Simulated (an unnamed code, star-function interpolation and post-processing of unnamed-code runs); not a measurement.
# Seebeck coefficient of non-degenerate holes in rutile TiO₂ from the valence-band masses

Rutile TiO₂ normally conducts by electrons, and p-type material is hard to make. If a sample is claimed to be p-type, its thermopower is a natural test: the sign shows the carrier, and the size gives the hole density when the mobility is too low for a clear Hall signal. Reading a density from it requires the relation between the two. Here that relation is worked for band-like holes at one density and temperature, first for a constant relaxation time and then for one that falls with energy.

## From the Boltzmann equation to a mean energy

Hole energy E is counted from the valence-band edge into the band, μ is the hole chemical potential on the same scale, and the charge is q = +e. In a field ℰ and a temperature gradient along x, the steady Boltzmann equation in the relaxation-time approximation is

v_x ∂f/∂x + (qℰ/ħ) ∂f/∂k_x = −(f − f₀)/τ

To first order f may be replaced by the Fermi function f₀ on the left, which gives

f − f₀ = τ v_x (−∂f₀/∂E) [qℰ − dμ/dx − ((E − μ)/T) dT/dx]

The current is the sum of q v_x (f − f₀) over all states. With D(E) the density of states and v_x² averaged over the surface of constant energy, each energy enters with the weight

w(E) = D(E) v_x²(E) τ(E) (−∂f₀/∂E)

A thermopower is measured at zero current, where the weighted mean of the square bracket vanishes. A voltmeter reads the effective field ℰ − (1/q) dμ/dx, and its ratio to dT/dx is

S = ⟨E − μ⟩/(qT)

## One parabolic valley

The band is now taken as a single parabolic ellipsoid. The states below energy E fill a volume of k-space proportional to E^(3/2), so D ∝ E^(1/2). Each of the three directions carries on average one third of the kinetic energy, so the mean of v_x² is 2E/(3m_x). Hence D v_x² ∝ E^(3/2). The factor 1/m_x cancels in the mean, and S is the same along the tetragonal axis and across it.

Let τ ∝ E^r, x = E/k_BT and η = μ/k_BT. For dilute holes f₀ ≈ e^(η−x), and integration by parts gives

⟨x⟩ = ∫x^(r+5/2) e^(−x) dx / ∫x^(r+3/2) e^(−x) dx = r + 5/2

The density fixes η. With two spin states per level and density-of-states mass m_d,

D(E) = (g/2π²)(2m_d/ħ²)^(3/2) E^(1/2)

Since ∫x^(1/2) e^(−x) dx = √π/2, the hole density is

p = N_v e^η, with N_v = 2g (2πm_d k_BT/h²)^(3/2)

This leads to Pisarenko's relation:

S = (k_B/e) [r + 5/2 − ln(p/N_v)]

## The first effect of Fermi statistics

With u = p/N_v and z = e^η, the Fermi integral for the density expands as

u = z − z²/2^(3/2) + z³/3^(3/2) − …

Inverting the series and taking the logarithm gives

η = ln u + u/√8 − (√3/9 − 3/16)u²

For r = 0, integration by parts turns the mean energy into a ratio of normalised Fermi integrals, F_j ≈ e^η − e^(2η)/2^(j+1):

⟨x⟩ = (5/2) F_(3/2)/F_(1/2) ≈ (5/2)[1 + e^η/(4√2)]

To first order the transported energy rises by 5u/(8√2) and η rises by u/(2√2). In S these oppose each other, leaving only u/(8√2) in units of k_B/e.

## The numbers

| quantity | symbol | value | unit | origin |
| --- | --- | --- | --- | --- |
| temperature | T | 300 | K | chosen condition |
| hole density | p | 1.00×10¹⁸ | cm⁻³ | chosen condition |
| longitudinal mass of the valence valley at the Γ point | m_l | 4.28 | m₀ | computed [1] |
| transverse mass (twofold) of the valence valley at the Γ point | m_t | 2.51 | m₀ | computed [1] |
| number of equivalent valleys in the zone | g | 1 | – | computed [1] |
| distance to the next valence band at the same k point (context) | ΔE_band | 0.434 | eV | computed [1] |
| fundamental gap, direct, from the Γ point to the Γ point (context) | E_g | 1.85 | eV | computed [1] |
| measured gap of the crystal, as context (experimental band gap, quoted) | E_g^exp | 3.03 | eV | measured [2] |

[1] Computed: unnamed code, DFT PBEsol, spin-orbit coupling, plane waves, PAW.

[2] Measured: "Polaron-induced phonon localization and stiffening in rutile TiO$_2$" (2016, arXiv:1612.05679); literature value quoted in passing in the theory discussion; measurement method and temperature not stated.

Constants: k_B = 8.6173×10⁻⁵ eV/K; h = 6.6261×10⁻³⁴ J s; k_B = 1.3806×10⁻²³ J/K; m_0 = 9.1094×10⁻³¹ kg; e = 1.6022×10⁻¹⁹ C.

The thermal energy is

k_BT = 8.6173×10⁻⁵ eV/K × 300 K = 0.02585 eV

The next valence band at Γ lies about 17 k_BT deeper and holds a negligible share of the holes. The gap is about 72 k_BT even at its computed value, which is well below the measured one, so thermally excited electrons do not matter either.

The density-of-states mass is

m_d = (4.28 × 2.51²)^(1/3) m₀ = 3.00 m₀

For a free-electron mass, 2πm₀k_BT = 2.371×10⁻⁵⁰ kg J. With 10⁻⁶ converting m⁻³ to cm⁻³,

N₀ = 2 × [2.371×10⁻⁵⁰/(6.6261×10⁻³⁴)²]^(3/2) × 10⁻⁶ = 2.509×10¹⁹ cm⁻³

The single valley at Γ then has

N_v = 1 × 3.00^(3/2) × 2.509×10¹⁹ cm⁻³ = 1.30×10²⁰ cm⁻³

u = 1.000×10¹⁸/1.30×10²⁰ = 0.007692

The reduced Fermi level follows from ln u = −4.868 and u/√8 = 0.002720; the quadratic term is only 2.929×10⁻⁷:

η = −4.868 + 0.002720 = −4.865

The Fermi level thus lies in the gap, nearly five thermal energies from the valence edge.

The unit of thermopower is

k_B/e = 1.3806×10⁻²³/1.6022×10⁻¹⁹ V/K = 86.17 μV/K

For constant τ,

S₀ = 86.17 × (2.5 + 4.868) = 634.9 μV/K

With e^η = 0.007712, the degeneracy correction gives

S₁ = 86.17 × [2.5 × (1 + 0.007712/(4√2)) + 4.865] = 634.9 μV/K

The result is unchanged at this precision, as the near-cancellation above requires.

If the scattering rate follows the number of final states, as for acoustic phonons with a constant deformation potential, then τ ∝ E^(−1/2) and

S_ac = 86.17 × (2 + 4.868) = 591.8 μV/K

This law favours slow holes and lowers S by 43.1 μV/K. In general S shifts by k_B/e for each unit of r. A tenfold rise in density, while the holes stay dilute, lowers S by

ΔS₁₀ = 86.17 × ln 10 = 198.4 μV/K

## How far the estimate can be trusted

The mass enters through (3/2) ln m_d. A doubt of 10 to 20 per cent, reasonable for a semilocal functional and a heavy oxide valence band, moves η by up to about 0.3 and S by about 25 μV/K. Non-local exchange often widens such bands, which would make the holes lighter and S smaller.

The shape of the band probably acts the other way. Heavy holes spread over a sizeable part of the zone, where the band may be flatter than its curvature at Γ suggests. Another maximum elsewhere in the zone would also add states. With the same effective density of states, one lying 0.05 eV deeper would add some 15 per cent to N_v, and one at 0.1 eV only about 2 per cent. Either effect makes η more negative and raises S. As the mass and shape errors may have opposite signs, the worked values are not shifted.

The error bars below apply to band-like holes under the stated scattering laws. The errors of the two Seebeck coefficients are largely shared, so their difference is more secure than either value. A real crystal may depart further: polar phonons or charged impurities can make τ rise with energy and lift S above the constant-τ value. If the holes localise on oxygen as small polarons, N_v no longer counts the available states and the model fails.

## Committed values

At 300 K and p = 1.00×10¹⁸ cm⁻³:

- **Seebeck coefficient at constant τ:** +635 μV/K, ±40 μV/K
- **Reduced Fermi level η, counted from the valence edge into the band:** −4.87, ±0.4
- **Seebeck coefficient for τ ∝ E^(−1/2):** +592 μV/K, ±40 μV/K

## Against the full bands

| quantity | this estimate | held against | unit | estimate less reference |
| --- | --- | --- | --- | --- |
| S at constant τ (r = 0) | 634.9 | 605.0 (a) | μV/K | +30 (+4.9 %) |
| reduced Fermi level η | −4.865 | −4.65 (a) | – | −0.21 |
| S for τ ∝ E^{−1/2} | 591.8 | 578.8 (a) | μV/K | +13 (+2.2 %) |

(a) Full calculation: star-function interpolation and post-processing of unnamed-code runs, DFT PBEsol, spin-orbit coupling, plane waves, PAW.

The references are Boltzmann transport in the rigid full bands, with S averaged over the three axes. For the second scattering law they take τ inversely proportional to the full density of states, which for a parabolic band is τ ∝ E^(−1/2).

All three error bars held, but the constant-τ value used three quarters of its allowance. The bars were set mainly for errors of the functional, which this comparison cannot test because both sides rest on the same Kohn–Sham bands.

The miss in η shows that the full calculation has about a fifth fewer effective states than the parabola. This accounts for about +18 μV/K in both Seebeck coefficients. The transported energy adds about +12 μV/K at constant τ but takes off about 5 μV/K under the other law, so the closer hit there owes something to cancelling errors.

Two earlier judgements were wrong. Band shape was expected to add states, and the reference has fewer. The difference between the scattering laws was called more secure than either value, yet it is only about 26 μV/K in the reference against about 43 μV/K here.

A band that steepens evenly away from Γ would hold fewer states, but cannot be the whole cause. For E = ak² + bk⁴ with b > 0, the constant-τ weight D v² ∝ k²v becomes, to first order,

D v² ∝ E^(3/2) (1 + bE/2a²)

This raises the transported energy, whereas the reference has it lower. Letting b vary with direction does not change this. To first order only its angular mean, taken in coordinates that turn the ellipsoid into a sphere, enters both the density and the axis-averaged S. The directly computed levels do steepen along the tetragonal axis, which favours fewer states, but the lower transported energy needs another cause. One candidate, still a conjecture, is an error in the reference: its bands were interpolated from an 8 × 8 × 12 mesh, whose step, for a cell a few ångström wide, is comparable with the wavevector of a thermal hole.

## What limits the result

For a given scattering law, the limiting input is the density-of-states mass, which must stand for the whole thermally occupied region and not only the curvature at Γ:

δS = (3/2)(k_B/e) δ(ln m_d)

Ten per cent more mass adds about 12 μV/K. At a measured S the inferred density scales as m_d^(3/2). Read at constant τ, the parabolic formula would give a density about 40 per cent above that from the full bands.

For a real sample the scattering exponent matters more, at k_B/e per unit of r. Both calculations also assume rigid bands and fully ionised dopants, and omit phonon drag and small polarons. The starting structure came from the Crystallography Open Database.

Measured cost of this study's runs, whether or not they are used above (unnamed code, TiO2, 6 atoms, k-mesh 6×6×10, cutoff 420 eV), all on 4 threads of Arm Neoverse V1, shared host:

| run | level | dense mesh | wall time |
| --- | --- | --- | --- |
| relaxation of atoms | PBEsol | – | 5.8 s |
| SCF | PBEsol, spin-orbit | – | 15 s |
| SCF, dense-mesh levels and bands, from a saved state | PBEsol, spin-orbit | 8×8×12 | 54 s |
| SCF and states at listed k-points, from a saved state | PBEsol, spin-orbit | – | 74 s |
